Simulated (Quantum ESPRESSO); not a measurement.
# The valence band of BaZrO3 as photoemission sees it, part 4 of 18

Aim: the valence spectrum of BaZrO3 from He I to hard X-rays, and which orbitals make each feature.

Quantum ESPRESSO 7.5; DFT, PBE, plane waves, ultrasoft GBRV pseudopotentials, scalar-relativistic (the session's first sound run).

So far. Step 2 (The base run: self-consistent run): At this level the gap is 3.24 eV on the k-mesh of the self-consistent run, which can miss the band edges.

### 4. Projected DOS and spectra (continued)

The intensity has structure finer than the step of the table below, so its rows give means over 0.5 eV, whole bins alone (the curve runs from -27.3 to 1.41 eV). Peaks (eV: height): Zr L-beta2 -15.89: 28.7, -2.59: 99.9; O K -2.09: 79.0, -0.79: 99.6.

Shapes are the site's partial DOS without matrix elements, which overweights lines from ligand s bands. The intensity by emission energy less the core level's binding energy, zero at the valence-band maximum; means over each step; values in % of the unpolarised maximum:

| emission energy less the core level's binding energy (eV) | Zr L-beta2 | O K |
| --- | --- | --- |
| -27.0 | 0.621 | 0.0323 |
| -26.5 | 0.841 | 0.0588 |
| -26.0 | 1.25 | 0.273 |
| -25.5 | 1.80 | 2.04 |
| -25.0 | 1.97 | 2.23 |
| -24.5 | 1.55 | 0.316 |
| -24.0 | 1.13 | 0.0645 |
| -23.5 | 0.927 | 0.0369 |
| -23.0 | 0.861 | 0.0279 |
| -22.5 | 0.867 | 0.0240 |
| -22.0 | 0.917 | 0.0222 |
| -21.5 | 1.00 | 0.0215 |
| -21.0 | 1.13 | 0.0214 |
| -20.5 | 1.31 | 0.0217 |
| -20.0 | 1.55 | 0.0223 |
| -19.5 | 1.90 | 0.0231 |
| -19.0 | 2.42 | 0.0242 |
| -18.5 | 3.24 | 0.0255 |
| -18.0 | 4.62 | 0.0270 |
| -17.5 | 7.19 | 0.0291 |
| -17.0 | 12.2 | 0.0331 |
| -16.5 | 20.5 | 0.0547 |
| -16.0 | 27.6 | 0.0995 |
| -15.5 | 25.8 | 0.118 |
| -15.0 | 17.4 | 0.0720 |
| -14.5 | 10.4 | 0.0480 |
| -14.0 | 6.63 | 0.0496 |
| -13.5 | 4.78 | 0.0547 |
| -13.0 | 3.92 | 0.0620 |
| -12.5 | 3.63 | 0.0728 |
| -12.0 | 3.86 | 0.0925 |
| -11.5 | 4.78 | 0.161 |
| -11.0 | 6.49 | 0.864 |
| -10.5 | 7.72 | 2.74 |
| -10.0 | 6.84 | 1.40 |
| -9.5 | 5.22 | 0.252 |
| -9.0 | 4.33 | 0.164 |
| -8.5 | 4.13 | 0.166 |
| -8.0 | 4.35 | 0.186 |
| -7.5 | 4.91 | 0.217 |
| -7.0 | 5.84 | 0.262 |
| -6.5 | 7.29 | 0.328 |
| -6.0 | 9.57 | 0.428 |
| -5.5 | 13.4 | 0.592 |
| -5.0 | 20.1 | 0.908 |
| -4.5 | 33.0 | 1.92 |
| -4.0 | 55.4 | 11.3 |
| -3.5 | 80.7 | 36.0 |
| -3.0 | 96.0 | 44.7 |
| -2.5 | 98.6 | 62.1 |
| -2.0 | 85.5 | 75.4 |
| -1.5 | 61.7 | 62.2 |
| -1.0 | 41.4 | 86.3 |
| -0.5 | 27.7 | 84.1 |
| 0.0 | 18.1 | 31.4 |
| 0.5 | 12.0 | 5.03 |
| 1.0 | 8.50 | 1.58 |

Broadened DOS, unweighted empty DOS against E, zero at the valence-band maximum; read off at these points:

| E (eV) | broadened DOS, unweighted empty DOS (states/eV/cell) |
| --- | --- |
| -0.94 | 0 |
| -0.64 | 0 |
| -0.34 | 0 |
| -0.14 | 0 |
| -0.04 | 0 |
| 0.16 | 0 |
| 0.46 | 0 |
| 0.76 | 0 |
| 1.06 | 0 |
| 1.26 | 0 |
| 1.56 | 0 |
| 1.86 | 0 |
| 2.16 | 0 |
| 2.46 | 8.1e-5 |
| 2.76 | 0.00479 |
| 2.96 | 0.0336 |
| 3.26 | 0.247 |
| 3.56 | 0.685 |
| 3.86 | 0.968 |
| 4.16 | 1.30 |
| 4.36 | 1.38 |
| 4.66 | 1.58 |
| 4.96 | 2.26 |
| 5.26 | 2.77 |
| 5.56 | 4.01 |
| 5.66 | 4.17 |
| 5.76 | 4.11 |
| 6.06 | 3.15 |
| 6.36 | 2.37 |
| 6.66 | 2.61 |
| 6.96 | 3.44 |
| 7.26 | 4.42 |
| 7.46 | 4.59 |
| 7.76 | 4.36 |
| 8.06 | 4.15 |
| 8.36 | 4.36 |
| 8.66 | 5.37 |
| 8.86 | 4.85 |
| 9.16 | 3.03 |
| 9.46 | 2.50 |

Recipe: projected DOS times atomic cross section and asymmetry factor (linear light, 0° from the polarisation), occupied states only, a Lorentzian width of 0.1 eV growing by 0 eV per eV of binding energy, and a resolution of 0.45 eV. Curves are cut 10 eV under the photon energy, above any shell that the free atom's threshold puts out of reach, or at the lower edge of the window: 9.3 eV at 21.2 eV, 27.3 eV at 40.8 eV, 27.3 eV at 900 eV, 27.3 eV at 1486.7 eV and 27.3 eV at 9251.7 eV. Matrix elements of the solid and inelastic losses aren't modelled, nor non-dipole terms, which matter above 3 keV.

Share of each shell in the spectrum's area (%), by photon energy:

| shell | 21.2 eV | 40.8 eV | 900 eV | 1486.7 eV | 9251.7 eV |
| --- | --- | --- | --- | --- | --- |
| O 2p | 79.1 | 61.3 | 4.0 | 1.7 | 0.1 |
| O 2s | 0.0 | 6.6 | 21.3 | 16.6 | 7.7 |
| Ba 5d | 3.7 | 1.0 | 1.5 | 1.4 | 0.4 |
| Ba 5p | 0.0 | 7.2 | 20.2 | 24.8 | 35.7 |
| Ba 5s | 0.0 | 0.1 | 7.1 | 8.6 | 23.9 |
| Zr 4p | 0.0 | 19.0 | 39.9 | 42.7 | 30.4 |
| Zr 4d | 16.9 | 4.6 | 5.2 | 3.4 | 0.3 |

Cross sections used, in Mb an electron:

| shell | 21.2 eV | 40.8 eV | 900 eV | 1486.7 eV | 9251.7 eV |
| --- | --- | --- | --- | --- | --- |
| O 2p | 2.7 | 1.6 | 3.7e-4 | 6.3e-5 | 5.3e-8 |
| O 2s | - | 0.40 | 0.0034 | 9.4e-4 | 4.8e-6 |
| Ba 5d | 2.4 | 0.35 | 0.0014 | 4.6e-4 | 1.8e-6 |
| Ba 5p | - | 0.44 | 0.0032 | 0.0014 | 2.4e-5 |
| Ba 5s | - | 0.039 | 0.0034 | 0.0014 | 4.4e-5 |
| Zr 4p | - | 1.0 | 0.0062 | 0.0024 | 2.3e-5 |
| Zr 4d | 5.5 | 0.79 | 0.0023 | 5.6e-4 | 8.7e-7 |

### 5. The base run: bands

The bands are solved at chosen points on the fixed potential.

bands.in reads:

```
&control
  calculation = 'bands'
  prefix = 'pes'
  outdir = './tmp'
  pseudo_dir = './pp'
  verbosity = 'high'
/
&system
  ibrav = 0
  nat = 5
  ntyp = 3
  ecutwfc = 40.0
  ecutrho = 200.0
  occupations = 'smearing'
  nbnd = 34
  smearing = 'fd'
  degauss = 0.00147
/
&electrons
  conv_thr = 3e-08
  mixing_beta = 0.5
  electron_maxstep = 120
  diago_full_acc = .true.
/
ATOMIC_SPECIES
Ba 137.3270 ba_pbe_v1.uspp.F.UPF
Zr 91.2240 zr_pbe_v1.uspp.F.UPF
O 15.9990 o_pbe_v1.2.uspp.F.UPF
CELL_PARAMETERS angstrom
 4.191340000 0.000000000 0.000000000
 0.000000000 4.191340000 0.000000000
 0.000000000 0.000000000 4.191340000
ATOMIC_POSITIONS crystal
Ba 0.000000000 0.000000000 0.000000000
Zr 0.500000000 0.500000000 0.500000000
O 0.500000000 0.500000000 0.000000000
O 0.500000000 0.000000000 0.500000000
O 0.000000000 0.500000000 0.500000000
K_POINTS crystal
92
 0.00000000 0.00000000 0.00000000 1
 0.00000000 0.03333333 0.00000000 1
 0.00000000 0.06666667 0.00000000 1
 0.00000000 0.10000000 0.00000000 1
 0.00000000 0.13333333 0.00000000 1
 0.00000000 0.16666667 0.00000000 1
 ! [... 84 more points ...]
 0.50000000 0.50000000 0.03333333 1
 0.50000000 0.50000000 0.00000000 1
```

Run with:

```
> OMP_NUM_THREADS=1 mpirun -n 4 pw.x -nk 4 -in bands.in > bands.out
```

Output:

```text
[banner, memory and clock lines left out]
Program PWSCF v.7.5 starts

          URL

     Atomic positions and unit cell read from directory:
     ./tmp/pes.save/

     Message from routine setup:
     using ibrav=0 with symmetry is DISCOURAGED, use correct ibrav instead

     G-vector sticks info

     bravais-lattice index     =            0
     lattice parameter (alat)  =       7.9205  a.u.
     unit-cell volume          =     496.8843 (a.u.)^3
     number of atoms/cell      =            5
     number of atomic types    =            3
     number of electrons       =        40.00
     number of Kohn-Sham states=           34
     kinetic-energy cutoff     =      40.0000  Ry
     charge density cutoff     =     200.0000  Ry
     Exchange-correlation= SLA  PW   PBE  PBE
                           (   1   4   3   4   0   0   0)

     celldm(1)=   7.920485  celldm(2)=   0.000000  celldm(3)=   0.000000
     celldm(4)=   0.000000  celldm(5)=   0.000000  celldm(6)=   0.000000

     crystal axes: (cart. coord. in units of alat)
               a(1) = (   1.000000   0.000000   0.000000 )
               a(2) = (   0.000000   1.000000   0.000000 )
               a(3) = (   0.000000   0.000000   1.000000 )

     reciprocal axes: (cart. coord. in units 2 pi/alat)
               b(1) = (  1.000000  0.000000  0.000000 )
               b(2) = (  0.000000  1.000000  0.000000 )
               b(3) = (  0.000000  0.000000  1.000000 )

     PseudoPot. # 1 for Ba read from file:
     ./pp/ba_pbe_v1.uspp.F.UPF
     Pseudo is Ultrasoft + core correction, Zval = 10.0
     Generated by new atomic code, or converted to UPF format
     Using radial grid of  907 points,  7 beta functions with:
                l(1) =   0
                l(2) =   0
                l(3) =   1
                l(4) =   1
                l(5) =   2
                l(6) =   2
                l(7) =   3
     Q(r) pseudized with  6 coefficients,  rinner =    1.700   1.700   1.700
                                                       1.700   1.700   1.700
                                                       1.700

     PseudoPot. # 2 for Zr read from file:
     ./pp/zr_pbe_v1.uspp.F.UPF
     Pseudo is Ultrasoft + core correction, Zval = 12.0
     Generated by new atomic code, or converted to UPF format
     Using radial grid of  887 points,  6 beta functions with:
                l(1) =   0
                l(2) =   0
                l(3) =   1
                l(4) =   1
                l(5) =   2
                l(6) =   2
     Q(r) pseudized with  6 coefficients,  rinner =    1.200   1.200   1.200
                                                       1.200   1.200

     PseudoPot. # 3 for O  read from file:
     ./pp/o_pbe_v1.2.uspp.F.UPF
     Pseudo is Ultrasoft + core correction, Zval =  6.0
     Generated by new atomic code, or converted to UPF format
     Using radial grid of  737 points,  5 beta functions with:
                l(1) =   0
                l(2) =   0
                l(3) =   1
                l(4) =   1
                l(5) =   2
     Q(r) pseudized with  8 coefficients,  rinner =    0.900   0.900   0.900
                                                       0.900   0.900

     atomic species   valence    mass     pseudopotential
     Ba               10.00   137.32700     Ba( 1.00)
     Zr               12.00    91.22400     Zr( 1.00)
     O                 6.00    15.99900     O ( 1.00)

     48 Sym. Ops., with inversion, found

                                    s                        frac. trans.

      isym =  1     identity

 cryst.   s( 1) = (     1          0          0      )
                  (     0          1          0      )
                  (     0          0          1      )

 cart.    s( 1) = (  1.0000000  0.0000000  0.0000000 )
                  (  0.0000000  1.0000000  0.0000000 )
                  (  0.0000000  0.0000000  1.0000000 )

      isym =  2     180 deg rotation - cart. axis [0,0,1]

 cryst.   s( 2) = (    -1          0          0      )
                  (     0         -1          0      )
                  (     0          0          1      )

 cart.    s( 2) = ( -1.0000000  0.0000000  0.0000000 )
                  (  0.0000000 -1.0000000  0.0000000 )
                  (  0.0000000  0.0000000  1.0000000 )

      isym =  3     180 deg rotation - cart. axis [0,1,0]

 cryst.   s( 3) = (    -1          0          0      )
                  (     0          1          0      )
                  (     0          0         -1      )

 cart.    s( 3) = ( -1.0000000  0.0000000  0.0000000 )
                  (  0.0000000  1.0000000  0.0000000 )
                  (  0.0000000  0.0000000 -1.0000000 )

      isym =  4     180 deg rotation - cart. axis [1,0,0]

 cryst.   s( 4) = (     1          0          0      )
                  (     0         -1          0      )
                  (     0          0         -1      )

 cart.    s( 4) = (  1.0000000  0.0000000  0.0000000 )
                  (  0.0000000 -1.0000000  0.0000000 )
                  (  0.0000000  0.0000000 -1.0000000 )

      isym =  5     180 deg rotation - cart. axis [1,1,0]

 cryst.   s( 5) = (     0          1          0      )
[...]
cart.    s( 5) = (  0.0000000  1.0000000  0.0000000 )
[...]
isym =  6     180 deg rotation - cart. axis [1,-1,0]

 cryst.   s( 6) = (     0         -1          0      )
[...]
cart.    s( 6) = (  0.0000000 -1.0000000  0.0000000 )
[...]
isym =  7      90 deg rotation - cart. axis [0,0,-1]

 cryst.   s( 7) = (     0         -1          0      )
[...]
cart.    s( 7) = (  0.0000000  1.0000000  0.0000000 )
[...]
isym =  8      90 deg rotation - cart. axis [0,0,1]

 cryst.   s( 8) = (     0          1          0      )
[...]
cart.    s( 8) = (  0.0000000 -1.0000000  0.0000000 )
[...]
isym =  9     180 deg rotation - cart. axis [1,0,1]

 cryst.   s( 9) = (     0          0          1      )
[...]
cart.    s( 9) = (  0.0000000  0.0000000  1.0000000 )
[...]
isym = 10     180 deg rotation - cart. axis [-1,0,1]

 cryst.   s(10) = (     0          0         -1      )
[...]
cart.    s(10) = (  0.0000000  0.0000000 -1.0000000 )
[...]
isym = 11      90 deg rotation - cart. axis [0,1,0]

 cryst.   s(11) = (     0          0         -1      )
[...]
cart.    s(11) = (  0.0000000  0.0000000  1.0000000 )
[...]
isym = 12      90 deg rotation - cart. axis [0,-1,0]

[...]
k(    9) = (   0.0000000   0.2666667   0.0000000), wk =   0.0217391
        k(   10) = (   0.0000000   0.3000000   0.0000000), wk =   0.0217391
        k(   11) = (   0.0000000   0.3333333   0.0000000), wk =   0.0217391
        k(   12) = (   0.0000000   0.3666667   0.0000000), wk =   0.0217391
        k(   13) = (   0.0000000   0.4000000   0.0000000), wk =   0.0217391
        k(   14) = (   0.0000000   0.4333333   0.0000000), wk =   0.0217391
        k(   15) = (   0.0000000   0.4666667   0.0000000), wk =   0.0217391
        k(   16) = (   0.0000000   0.5000000   0.0000000), wk =   0.0217391
[...]
cryst. coord.
[...]
k(   85) = (   0.5000000   0.5000000   0.2333333), wk =   0.0217391
        k(   86) = (   0.5000000   0.5000000   0.2000000), wk =   0.0217391
        k(   87) = (   0.5000000   0.5000000   0.1666667), wk =   0.0217391
        k(   88) = (   0.5000000   0.5000000   0.1333333), wk =   0.0217391
        k(   89) = (   0.5000000   0.5000000   0.1000000), wk =   0.0217391
        k(   90) = (   0.5000000   0.5000000   0.0666667), wk =   0.0217391
        k(   91) = (   0.5000000   0.5000000   0.0333333), wk =   0.0217391
        k(   92) = (   0.5000000   0.5000000   0.0000000), wk =   0.0217391

     Dense  grid:    23703 G-vectors     FFT dimensions: (  36,  36,  36)

     Smooth grid:    17071 G-vectors     FFT dimensions: (  32,  32,  32)

     Dynamical RAM for                 wfc:       1.10 MB

     Dynamical RAM for     wfc (w. buffer):       1.10 MB

     Dynamical RAM for           str. fact:       1.09 MB

     Dynamical RAM for           local pot:       0.00 MB

     Dynamical RAM for          nlocal pot:       2.66 MB

     Dynamical RAM for                qrad:       6.36 MB

     Dynamical RAM for          rho,v,vnew:       2.15 MB

     Dynamical RAM for           G-vectors:       1.49 MB

     Dynamical RAM for          h,s,v(r/c):       0.21 MB

     Dynamical RAM for          <psi|beta>:       0.04 MB

     Dynamical RAM for                 psi:       2.20 MB

     Dynamical RAM for                hpsi:       2.20 MB

     Dynamical RAM for                spsi:       2.20 MB

     Dynamical RAM for      wfcinit/wfcrot:       2.23 MB

     Dynamical RAM for           addusdens:      32.37 MB

     Check: negative core charge=   -0.000003

     The potential is recalculated from file :
     ./tmp/pes.save/charge-density

     negative rho (up, down):  1.573E-01 0.000E+00
     Starting wfcs are   38 randomized atomic wfcs

     Band Structure Calculation
     Davidson diagonalization with overlap

     Computing kpt #:     1  of    23 on this pool

     Computing kpt #:     2  of    23 on this pool

     Computing kpt #:     3  of    23 on this pool

     Computing kpt #:     4  of    23 on this pool

     Computing kpt #:     5  of    23 on this pool

     Computing kpt #:     6  of    23 on this pool

     Computing kpt #:     7  of    23 on this pool

     Computing kpt #:     8  of    23 on this pool

     Computing kpt #:     9  of    23 on this pool

     Computing kpt #:    10  of    23 on this pool

     Computing kpt #:    11  of    23 on this pool

     Computing kpt #:    12  of    23 on this pool

     Computing kpt #:    13  of    23 on this pool

     Computing kpt #:    14  of    23 on this pool

     Computing kpt #:    15  of    23 on this pool

     Computing kpt #:    16  of    23 on this pool

     Computing kpt #:    17  of    23 on this pool

     Computing kpt #:    18  of    23 on this pool

     Computing kpt #:    19  of    23 on this pool

     Computing kpt #:    20  of    23 on this pool

     Computing kpt #:    21  of    23 on this pool

     Computing kpt #:    22  of    23 on this pool

     Computing kpt #:    23  of    23 on this pool

     ethr =  7.50E-11,  avg # of iterations = 49.4

     End of band structure calculation

          k = 0.0000 0.0000 0.0000 (  2103 PWs)   bands (ev):

   -37.0619 -15.2507 -15.2272 -15.2272 -15.2272  -6.3684  -6.0875  -6.0875
    -0.3952  -0.3952  -0.3952   8.5080   8.5080   8.5080   8.9504   8.9504
     8.9504   9.7357   9.7357   9.7357  13.1770  13.1770  13.1770  14.6855
    14.6855  15.9217  17.4255  17.4255  18.5214  18.5214  18.5214  20.4763
    20.8340  20.8340

          k = 0.0000 0.0333 0.0000 (  2104 PWs)   bands (ev):

   -37.0619 -15.2669 -15.2272 -15.2272 -15.2132  -6.3666  -6.0873  -6.0818
    -0.3944  -0.3944  -0.3930   8.4910   8.5043   8.5043   8.9390   8.9390
     8.9418   9.7011   9.7311   9.7311  13.1805  13.2038  13.2038  14.7036
    14.7039  15.9475  17.4256  17.4638  18.5058  18.5264  18.5264  20.4846
    20.8262  20.8357

          k = 0.0000 0.0667 0.0000 (  2104 PWs)   bands (ev):

   -37.0618 -15.2928 -15.2269 -15.2269 -15.1934  -6.3628  -6.0865  -6.0630
    -0.3922  -0.3922  -0.3864   8.4393   8.4932   8.4932   8.9061   8.9061
     8.9168   9.6027   9.7180   9.7180  13.1911  13.2827  13.2827  14.7572
    14.7587  16.0230  17.4257  17.5759  18.4603  18.5409  18.5409  20.5082
    20.8028  20.8407

          k = 0.0000 0.1000 0.0000 (  2108 PWs)   bands (ev):

   -37.0617 -15.3215 -15.2266 -15.2266 -15.1747  -6.3610  -6.0852  -6.0280
    -0.3886  -0.3886  -0.3758   8.3519   8.4749   8.4749   8.8542   8.8542
     8.8771   9.4547   9.6985   9.6985  13.2084  13.4088  13.4088  14.8439
    14.8479  16.1437  17.4258  17.7531  18.3888  18.5630  18.5630  20.5442
    20.7643  20.8490

          k = 0.0000 0.1333 0.0000 (  2104 PWs)   bands (ev):

[...]
20.7115  20.8606

          k = 0.0000 0.1667 0.0000 (  2108 PWs)   bands (ev):

[...]
20.6458  20.8650

          k = 0.0000 0.2000 0.0000 (  2120 PWs)   bands (ev):

[...]
20.6882  20.8170

          k = 0.0000 0.2333 0.0000 (  2108 PWs)   bands (ev):

[...]
20.7372  20.7620

          k = 0.0000 0.2667 0.0000 (  2108 PWs)   bands (ev):

[...]
20.7013  20.7827

          k = 0.0000 0.3000 0.0000 (  2112 PWs)   bands (ev):

[...]
20.6371  20.8237

          k = 0.0000 0.3333 0.0000 (  2108 PWs)   bands (ev):

[...]
20.5720  20.8591

          k = 0.0000 0.3667 0.0000 (  2108 PWs)   bands (ev):

[...]
20.5096  20.8885

          k = 0.0000 0.4000 0.0000 (  2124 PWs)   bands (ev):

[...]
20.6142  20.8893

          k = 0.0000 0.4333 0.0000 (  2116 PWs)   bands (ev):

[...]
20.8549  20.8817

          k = 0.0000 0.4667 0.0000 (  2104 PWs)   bands (ev):

[...]
k = 0.0000 0.5000 0.0000 (  2104 PWs)   bands (ev):

[...]
20.4815  20.5026

          k = 0.2667 0.2667 0.0000 (  2121 PWs)   bands (ev):

[...]
20.5373  20.5435

          k = 0.2333 0.2333 0.0000 (  2111 PWs)   bands (ev):

[...]
20.5780  20.6392

          k = 0.2000 0.2000 0.0000 (  2111 PWs)   bands (ev):

[...]
20.6036  20.6796

          k = 0.1667 0.1667 0.0000 (  2107 PWs)   bands (ev):

[...]
20.6717  20.7005

          k = 0.1333 0.1333 0.0000 (  2111 PWs)   bands (ev):

[...]
20.7331  20.7363

          k = 0.1000 0.1000 0.0000 (  2109 PWs)   bands (ev):

[...]
-0.4054  -0.3815  -0.3394   8.2322   8.4042   8.4413   8.6336   8.7635
     8.9594   9.3611   9.5142   9.6572  13.4142  13.4614  13.5883  15.0085
    15.0114  16.3357  17.5919  17.9138  18.3204  18.5791  18.6051  20.5749
    20.7753  20.7794

          k = 0.0667 0.0667 0.0000 (  2111 PWs)   bands (ev):

   -37.0617 -15.3102 -15.2380 -15.2266 -15.1731  -6.3547  -6.0724  -6.0536
    -0.3998  -0.3891  -0.3683   8.3800   8.4690   8.4783   8.7988   8.8630
     8.9537   9.5558   9.6229   9.6995  13.2843  13.3083  13.3764  14.8311
    14.8313  16.1182  17.5013  17.6503  18.4208  18.5474  18.5605  20.5316
    20.8072  20.8107

          k = 0.0333 0.0333 0.0000 (  2105 PWs)   bands (ev):

   -37.0619 -15.2760 -15.2300 -15.2271 -15.2033  -6.3646  -6.0842  -6.0790
[... further rows ...]
```

It took 18 s on 4 MPI ranks of Intel Xeon at 2.80GHz (Skylake/Cascade Lake), shared host.

This step gave:

- gap on the path: 3.235 eV
- least direct gap on the path: 3.441 eV
- valence top on path: 4.00e-4 eV

The electronic bands at the labelled points (eV, zero at the valence-band maximum; v1 is the highest filled band, c1 the lowest empty one):

| point | v4 | v3 | v2 | v1 | c1 | c2 | c3 | c4 |
| --- | --- | --- | --- | --- | --- | --- | --- | --- |
| Γ | -0.99 | -0.21 | -0.21 | -0.21 | 3.23 | 3.23 | 3.23 | 4.74 |
| 0.47 of the way | -1.31 | -1.18 | -0.34 | -0.34 | 3.39 | 4.30 | 4.30 | 5.49 |
| X | -1.72 | -1.65 | -0.44 | -0.44 | 3.61 | 5.72 | 5.72 | 6.51 |
| 0.53 of the way | -1.25 | -1.08 | -0.68 | -0.39 | 4.77 | 5.70 | 5.95 | 7.16 |
| M | -0.91 | -0.91 | -0.78 | -0.06 | 5.71 | 5.71 | 6.51 | 6.58 |
| 0.53 of the way | -1.34 | -0.97 | -0.54 | -0.53 | 4.36 | 4.45 | 4.72 | 6.27 |
| Γ | -0.99 | -0.21 | -0.21 | -0.21 | 3.23 | 3.23 | 3.23 | 4.74 |
| 0.47 of the way | -1.88 | -0.71 | -0.71 | -0.57 | 4.85 | 4.85 | 5.10 | 6.85 |
| R | -2.50 | 0.00 | 0.00 | 0.00 | 6.07 | 6.07 | 6.07 | 7.00 |
| 0.53 of the way | -1.85 | -0.87 | -0.59 | -0.49 | 5.14 | 5.90 | 6.00 | 7.37 |
| X | -1.72 | -1.65 | -0.44 | -0.44 | 3.61 | 5.72 | 5.72 | 6.51 |
| jump to R | -2.50 | 0.00 | 0.00 | 0.00 | 6.07 | 6.07 | 6.07 | 7.00 |
| 0.47 of the way | -2.44 | -0.43 | -0.43 | -0.03 | 6.06 | 6.06 | 6.33 | 6.82 |
| M | -0.91 | -0.91 | -0.78 | -0.06 | 5.71 | 5.71 | 6.51 | 6.58 |

At this level the gap is 3.23 eV on the path.

On this path the gap is indirect, 3.23 eV, with the valence top at R and the conduction bottom at Γ. The least direct gap is 3.44 eV.

[end of part 4 of 18]

[Logs are printed without paths, hosts, clocks, repeated set-up lines and the standing remarks that a program may print on its own settings, such as how far it seeks lower states.]

[Hosts, paths, dates, database ids (printed as entryN), source tags and the programs' standing remarks are cut or masked in the printed files.]

[Maps of the electrostatic potential energy from the unnamed code leave out the sawtooth potential of an applied field or a dipole correction, so their vacuum need not be flat; work functions include it.]

[Peak lists hold at most the 14 tallest peaks of each spectrum; further lines can be left out.]
